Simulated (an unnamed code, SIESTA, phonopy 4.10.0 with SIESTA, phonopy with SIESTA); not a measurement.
## Si: heat capacity C_V against temperature, fitted and tested on a withheld row

The database entry behind the starting cell differs from later determinations by our own check (about 0.1 % short), so it need not match the best structure at ambient conditions.

System: Si, 2 Si in the cell, space group Fd-3m. Cell as run: a = 3.820, b = 3.820, c = 3.820 Å, angles 60.0, 60.0, 60.0°, 2 atoms.

Method: DFT LDA, numerical atomic orbitals (SZP), PseudoDojo norm-conserving pseudopotentials converted to PSML (phonopy 4.10.0 with SIESTA 5.4.2). Settings shared by all rows: grid guard on, SZP basis, cutoff 600 Ry, orbital energy shift 0.02 Ry, smearing width 0.01 eV, 6×6×6 k-mesh, 2×2×2 supercell, displacement 0.02 Å, n displaced cells 1. These are harmonic frequencies at zero temperature: anharmonic shifts and linewidths and thermal expansion are left out. The q mesh stands for a supercell only 7.6 Å across, so branches between the solved wavevectors are rough.

Harmonic thermodynamic functions per atom, summed by phonopy over a mesh off the zone centre; melting is ignored.

Computed values, one withheld:

```
temperature (K)  heat capacity C_V (J/mol-atom/K)
              0                              0.00
             50                              4.90
            100                              8.47
            200                             15.09
            300                             19.22
            400                             21.36
            500                                 ?
            600                             23.21
            700                             23.65
            800                             23.94
            900                             24.14
           1000                             24.29
```

Choose a law, fit it, and give the withheld heat capacity C_V (temperature = 500 K).

**Law.** At high temperature the harmonic heat capacity approaches 3R as C_V = 3R (1 − Θ²/20T² + b/T⁴), a parabola in 1/T², with Θ the second-moment Debye temperature. Only rows above 0.85 × 3R are used. In symbols, C_V = c0 + c1 w + c2 w², w = 10⁴/T², with heat capacity C_V in J/mol-atom/K.

**Fit.** Least squares on 6 rows gives c0 = 24.9345, c1 = -65.8882 and c2 = 139.12.

```
temperature (K)         w  computed     fit  computed − fit
            400    0.0625     21.36  21.360           0.000
            600  0.027778     23.21  23.212          -0.002
            700  0.020408     23.65  23.648           0.002
            800  0.015625     23.94  23.939           0.001
            900  0.012346     24.14  24.142          -0.002
           1000      0.01     24.29  24.290           0.000
```

The intercept, 24.93, stands against 3R = 24.94 J/(mol K). From the linear term, Θ = √(−20 × 10⁴ c1 / c0) = 727 K.

**Prediction.** At temperature = 500 K, w = 0.04, so the law predicts 22.522 J/mol-atom/K. The computed value is 22.52 J/mol-atom/K, within one unit of its last digit of the prediction. The row lies between fitted rows, so this is an interpolation. The miss is of the size of the rounding of the printed values.

Run time: 61 s on 2 threads of Arm Neoverse N1, shared host (SIESTA, forces on displaced supercells, LDA, Si, 2 atoms in the unit cell, k-mesh 6×6×6, basis SZP, supercell 2×2×2).

[Host names and launcher messages were left out of these logs when they were recorded.]

[Logs are printed without paths, hosts, clocks, repeated set-up lines and the standing remarks that a program may print on its own settings, such as how far it seeks lower states.]

[Hosts, paths, dates, database ids (printed as entryN), source tags and the programs' standing remarks are cut or masked in the printed files.]
